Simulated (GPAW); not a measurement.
# MnS: what the settings do to the optical spectrum, part 2 of 2

How far do the settings move the optical read-outs of MnS?

GPAW 26.7.0; DFT, PBE, plane-wave PAW (GPAW data sets), scalar-relativistic, RPA, optical limit.

So far. Step 5 (Fewer bands): The conductivity's main peak above 1 eV stays at 4.19 eV, at about the same cost with the bands' step included (this step alone took 89 s, against 2.5 min). The two runs hold different numbers of directions, so their times don't compare closely.

## Step 7: Broadening, 0.02 eV

Only the lines' width or shape changes, not the transitions.

File df.py:

```python
from gpaw.response.df import DielectricFunction

df = DielectricFunction('full.gpw', frequencies={'type': 'nonlinear', 'domega0': 0.03, 'omega2': 8},
                        ecut=80,
                        eta=0.02,
                        nbands=30,
                        rate=0.05,
                        txt='df.txt')
for direction in ['x']:
    df.get_dielectric_function(xc='RPA', direction=direction, filename=f'df_{direction}.csv')
```

Command:

```bash
OMP_NUM_THREADS=1 python df.py
```

Numbers of over 12 decimals in the logs are rounded to 6 here.

The program printed:

```text
Using integrator: PointIntegrator
NonLinearFrequencyDescriptor(from 0.000 to 114.687 eV, 552 points)
Nonperiodic BCs:  [False False False]
Using integrator: PointIntegrator
NonLinearFrequencyDescriptor(from 0.000 to 114.687 eV, 552 points)
Nonperiodic BCs:  [False False False]
Using integrator: PointIntegrator

Calculating chi0 body with:
    Ground state adapter containing:
    Number of spins: 2
    Number of kpoints: 5832
    Number of irreducible kpoints: 580
    Number of completely occupied states: 8
    Number of partially occupied states: 13

[...]
Integral kind: spectral function wings

Calculating drude chi0 with:
    Number of frequency points:552
    Plasma frequency decay rate: 0.05 eV

    Ground state adapter containing:
    Number of spins: 2
    Number of kpoints: 5832
    Number of irreducible kpoints: 580
    Number of completely occupied states: 8
    Number of partially occupied states: 13

Symmetries of q_c:
    Direct symmetries (Uq -> q): 12
    Indirect symmetries (TUq -> q): 0
In total 12 allowed symmetries.

580 groups of equivalent kpoints. 90.054870% reduction.

Integral kind: intraband
Plasma frequency:
[[4.51-0.j 0.  -0.j 0.  +0.j]
 [0.  -0.j 4.51-0.j 0.  +0.j]
 [0.  +0.j 0.  +0.j 4.51+0.j]]
```

It took 2.5 min on 1 thread of Arm Neoverse V1, shared host; peak memory 0.39 GiB.

This step gave:

| Quantity | Value |
| --- | --- |
| centre of weight of the strongest loss peak in the window | 20.14 eV |

The sum runs over mesh points 0.12 Å⁻¹ apart with no interpolation, so peaks are partly noise of the mesh, and the Drude plasma energy, a sum over the Fermi surface, isn't converged.

The Im ε has structure finer than the step of the table below, so its rows give means over 0.5 eV, whole bins alone (the curve runs from 0.305 to 25.0 eV). Peaks (eV: height): base run 4.16: 11.4; broadening, 0.02 eV 4.07: 16.9, 4.84: 11.7, 8.39: 6.18.

The runs together. Table of Im ε by photon energy; means over each step:

```
photon energy (eV)  base run  broadening, 0.02 eV
               1.0      4.46                 3.72
               1.5      1.65                 1.10
               2.0      1.57                 1.04
               2.5      2.56                 2.47
               3.0      3.70                 3.37
               3.5      6.08                 5.76
               4.0      10.3                 13.0
               4.5      9.77                 10.2
               5.0      8.06                 8.69
               5.5      6.38                 6.42
               6.0      5.68                 5.82
               6.5      4.83                 4.90
               7.0      4.03                 3.82
               7.5      4.04                 3.99
               8.0      4.25                 4.30
               8.5      4.35                 4.91
               9.0      3.45                 3.43
               9.5      2.77                 2.47
              10.0      2.71                 2.67
              10.5      2.87                 3.02
              11.0      2.79                 2.92
              11.5      2.33                 2.31
              12.0      2.05                 2.05
              12.5      1.81                 1.76
              13.0      1.64                 1.65
              13.5      1.45                 1.44
              14.0      1.27                 1.24
              14.5      1.13                 1.13
              15.0     0.983                0.970
              15.5     0.843                0.776
              16.0     0.766                0.741
              16.5     0.686                0.678
              17.0     0.585                0.523
              17.5     0.576                0.553
              18.0     0.571                0.573
              18.5     0.525                0.527
              19.0     0.445                0.392
              19.5     0.459                0.428
              20.0     0.510                0.563
              20.5     0.415                0.380
              21.0     0.387                0.369
              21.5     0.385                0.383
              22.0     0.370                0.371
              22.5     0.344                0.351
              23.0     0.284                0.271
              23.5     0.235                0.217
              24.0     0.203                0.185
              24.5     0.190                0.170
```

The centre of weight of the strongest loss peak stays at 20.1 eV, at about the same cost with the bands' step included (this step alone took 2.5 min, against 2.5 min). The two runs hold different numbers of directions, so their times don't compare closely.

## Step 8: Coarser mesh, 12×12×12

The spectrum is a sum over the zone, so the mesh is the first thing to converge.

This step: DFT, PBE, plane-wave PAW (GPAW data sets), scalar-relativistic, bands at fixed density (GPAW 26.7.0).

File nscf.py:

```python
from ase.dft.bandgap import bandgap
from gpaw import GPAW, FermiDirac

calc = GPAW('gs.gpw').fixed_density(kpts={'size': (12, 12, 12), 'gamma': True}, nbands=36, convergence={'bands': 30},
                                    occupations=FermiDirac(0.05), txt='nscf.txt')
print('gap (eV)', bandgap(calc, output=None)[0])
print('direct gap (eV)', bandgap(calc, direct=True, output=None)[0])
print('top band over the Fermi level (eV)', min(calc.get_eigenvalues(kpt=k)[29] for k in range(len(calc.get_ibz_k_points()))) - calc.get_fermi_level())
calc.write('full.gpw', mode='all')
```

Command:

```bash
OMP_NUM_THREADS=1 python nscf.py
```

The program printed:

```text
Diagonalizing LCAO Hamiltonian
Converting LCAO to pw mode
convergence criteria:
- Maximum integral of absolute [eigenst]ate change: 4e-08 eV^2 / valence electron
maximum number of iterations: 150

SCF iterations
|iter     |      energy | eigst |  dens |  magmom |
|iter:   1||             | +3.00 |       |  +4.6451|
|iter:   2||             | +1.23 |       |  +4.6451|
|iter:   3||             | -0.20 |       |  +4.6451|
[...]
|iter:   8||             | -6.41 |       |  +4.6451|
|iter:   9||             | -7.27 |       |  +4.6451|
|iter:  10||             | -7.97c|       |  +4.6451|
SCF steps: 10
  __  _  _
 | _ |_)|_||  |
 |__||  | ||/\| - 26.7.0

Versions:
  Python: 3.12.14
  ASE:    3.29.0
  Numpy:  2.5.5
  Scipy:  1.18.1
  Libxc:  7.0.0

Input parameters:
  mode=PW(ecut=450.000000),
  convergence={'bands': 30},
  gpts=array([18, 18, 18]),
  kpts=MonkhorstPack(size=(12, 12, 12), gamma=True),
  maxiter=150,
  nbands=36,
  occupations=Occupations(name='fermi-dirac', width=0.05, fixmagmom=False),
  parallel={},
  xc=XC(name='PBE')

--- standard output ---
gap (eV) 0.0
direct gap (eV) 0.0
top band over the Fermi level (eV) 25.079461
```

The job ended after 3.4 min (1 thread; peak memory 0.35 GiB).

## Step 9: Dielectric function on the coarser mesh, 12×12×12

A change of the response mesh tests the sum over the zone.

This step: DFT, PBE, plane-wave PAW (GPAW data sets), scalar-relativistic, RPA, optical limit (GPAW 26.7.0).

Edit df.py of step 7 so:

```diff
@@ -4,3 +4,3 @@
                         ecut=80,
-                        eta=0.02,
+                        eta=0.2,
                         nbands=30,
```

Command:

```bash
OMP_NUM_THREADS=1 python df.py
```

The program printed:

```text
Using integrator: PointIntegrator
NonLinearFrequencyDescriptor(from 0.000 to 114.687 eV, 552 points)
Nonperiodic BCs:  [False False False]
Using integrator: PointIntegrator
NonLinearFrequencyDescriptor(from 0.000 to 114.687 eV, 552 points)
Nonperiodic BCs:  [False False False]
Using integrator: PointIntegrator

Calculating chi0 body with:
    Ground state adapter containing:
    Number of spins: 2
    Number of kpoints: 1728
    Number of irreducible kpoints: 189
    Number of completely occupied states: 8
    Number of partially occupied states: 13

[...]
Integral kind: spectral function wings

Calculating drude chi0 with:
    Number of frequency points:552
    Plasma frequency decay rate: 0.05 eV

    Ground state adapter containing:
    Number of spins: 2
    Number of kpoints: 1728
    Number of irreducible kpoints: 189
    Number of completely occupied states: 8
    Number of partially occupied states: 13

Symmetries of q_c:
    Direct symmetries (Uq -> q): 12
    Indirect symmetries (TUq -> q): 0
In total 12 allowed symmetries.

189 groups of equivalent kpoints. 89.0625% reduction.

Integral kind: intraband
Plasma frequency:
[[4.93-0.j 0.  -0.j 0.  +0.j]
 [0.  -0.j 4.93-0.j 0.  +0.j]
 [0.  +0.j 0.  +0.j 5.02+0.j]]
```

Elapsed: 49 s, on 1 thread; peak memory 0.33 GiB.

Numbers from this step:

| Item | Value |
| --- | --- |
| centre of weight of the strongest loss peak in the window | 20.16 eV |

The sum runs over mesh points 0.18 Å⁻¹ apart with no interpolation, so peaks are partly noise of the mesh, and the Drude plasma energy, a sum over the Fermi surface, isn't converged.

The runs together. Im ε against photon energy; read off at these points:

```
photon energy (eV)  base run  dielectric function on the coarser mesh, 12×12×12
               1.0      4.03                                               4.89
               2.0      1.49                                               1.63
               3.0      3.70                                               3.76
               4.0      10.7                                               9.83
               4.2      11.3                                               9.98
               4.5      9.62                                               10.9
               5.0      8.11                                               7.46
               6.0      5.70                                               5.76
               7.0      3.97                                               3.82
               8.0      4.21                                               4.11
               9.0      3.45                                               3.55
              10.0      2.73                                               2.77
              11.0      2.79                                               2.78
              12.0      2.06                                               2.02
              13.0      1.63                                               1.64
              14.0      1.27                                               1.26
              15.0     0.985                                              0.997
              16.0     0.764                                              0.780
              17.0     0.580                                              0.562
              18.0     0.574                                              0.577
              19.0     0.436                                              0.455
              20.0     0.525                                              0.508
              21.0     0.384                                              0.383
              22.0     0.371                                              0.373
              23.0     0.282                                              0.294
              24.0     0.203                                              0.193
```

The centre of weight of the strongest loss peak goes from 20.1 to 20.2 eV, in 32 % of the base run's time with the bands' step included (this step alone took 49 s, against 2.5 min). The two runs hold different numbers of directions, so their times don't compare closely.

## Step 10: What came out

| Quantity | Value |
| --- | --- |
| main peak of the optical conductivity above 1 eV, first axis | 4.19 eV |
| centre of weight of the strongest loss peak in the window, first axis | 20.1 eV |

What this shows: The centre of weight of the loss peak changes by under 1 % in “dielectric function on the coarser mesh, 12×12×12”, “broadening, 0.02 eV” and “carrier damping, 0.4 eV”. The carriers' damping of 0.05 eV is typed, not computed; it shapes the response at the lowest energies. The magnetic state comes from one start and need not be the lowest. The sum runs over mesh points, so small or evenly spaced maxima can still be ripples of the mesh. The curves end at 25 eV, about where the summed bands run out. In this version of GPAW the matrix elements of the optical limit are incomplete, which can lower ε − 1 by up to a tenth where first-row anions or d states rule, and shift it by more in d metals. GPAW's carrier term has the form −ωp²/(ω + i·rate)², which damps like twice the rate and fails at low energy, so the curves leave the lowest energies out.

[Machine, clock and banner lines and Python warnings are left out of the logs.]

[Logs are printed without paths, hosts, clocks, repeated set-up lines and the standing remarks that a program may print on its own settings, such as how far it seeks lower states.]

[Hosts, paths, dates, database ids (printed as entryN), source tags and the programs' standing remarks are cut or masked in the printed files.]
